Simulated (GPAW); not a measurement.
```cif
data_cdbr2
_symmetry_space_group_name_H-M 'P 1'
_symmetry_Int_Tables_number 1
_cell_length_a 3.9500
_cell_length_b 3.9500
_cell_length_c 24.3350
_cell_angle_alpha 90.000
_cell_angle_beta 90.000
_cell_angle_gamma 120.000
_cell_volume 328.82
loop_
_atom_site_label
_atom_site_type_symbol
_atom_site_fract_x
_atom_site_fract_y
_atom_site_fract_z
_atom_site_occupancy
Br1 Br 0.00000 0.00000 0.69375 1
Cd2 Cd 0.33333 0.66667 0.62966 1
Br3 Br 0.66667 0.33333 0.56556 1
Br4 Br 0.33333 0.66667 0.43444 1
Cd5 Cd 0.66667 0.33333 0.37034 1
Br6 Br 0.00000 0.00000 0.30625 1
_calc_subject 'Bands by layer and vacuum level of bilayer T-CdBr2'
_calc_method 'DFT, PBEsol, PAW datasets of GPAW, plane waves, scalar-relativistic'
_calc_program 'GPAW 26.7.0'
_calc_settings_of_one_run 'cutoff 420 eV, 12×12×1 k-mesh, Fermi-Dirac occupations, smearing width 0.02 eV, gpaw pw, DOS method Gaussian, spectral half width 0.15 eV, supercell matrix ([1, 0, 0], [0, 1, 0], [0, 0, 1]), primitive lattice ([3.95, 0.0, 0.0], [-1.975, 3.4208, 0.0], [0.0, 0.0, 24.335]) Å, weights of the smooth orbitals' Fourier coefficients, renormalised'
_calc_cost '2 runs, 5.5 min in all on 4 MPI ranks of Intel Xeon Platinum 8488C (Sapphire Rapids), shared host (the runs of this entry)'
_calc_notes 'Spin–orbit coupling is left out, which matters for the heavy atoms here. The affinity uses the Kohn–Sham gap, which is too small, so the true affinity is lower and the true ionisation potential usually higher.'
_calc_ionisation_potential '7.12 eV'
_calc_electron_affinity_kohn_sham '4.06 eV'
```

[Logs are printed without paths, hosts, clocks, repeated set-up lines and the standing remarks that a program may print on its own settings, such as how far it seeks lower states.]

[Hosts, paths, dates, database ids (printed as entryN), source tags and the programs' standing remarks are cut or masked in the printed files.]

[Maps of the electrostatic potential energy from the unnamed code leave out the sawtooth potential of an applied field or a dipole correction, so their vacuum need not be flat; work functions include it.]
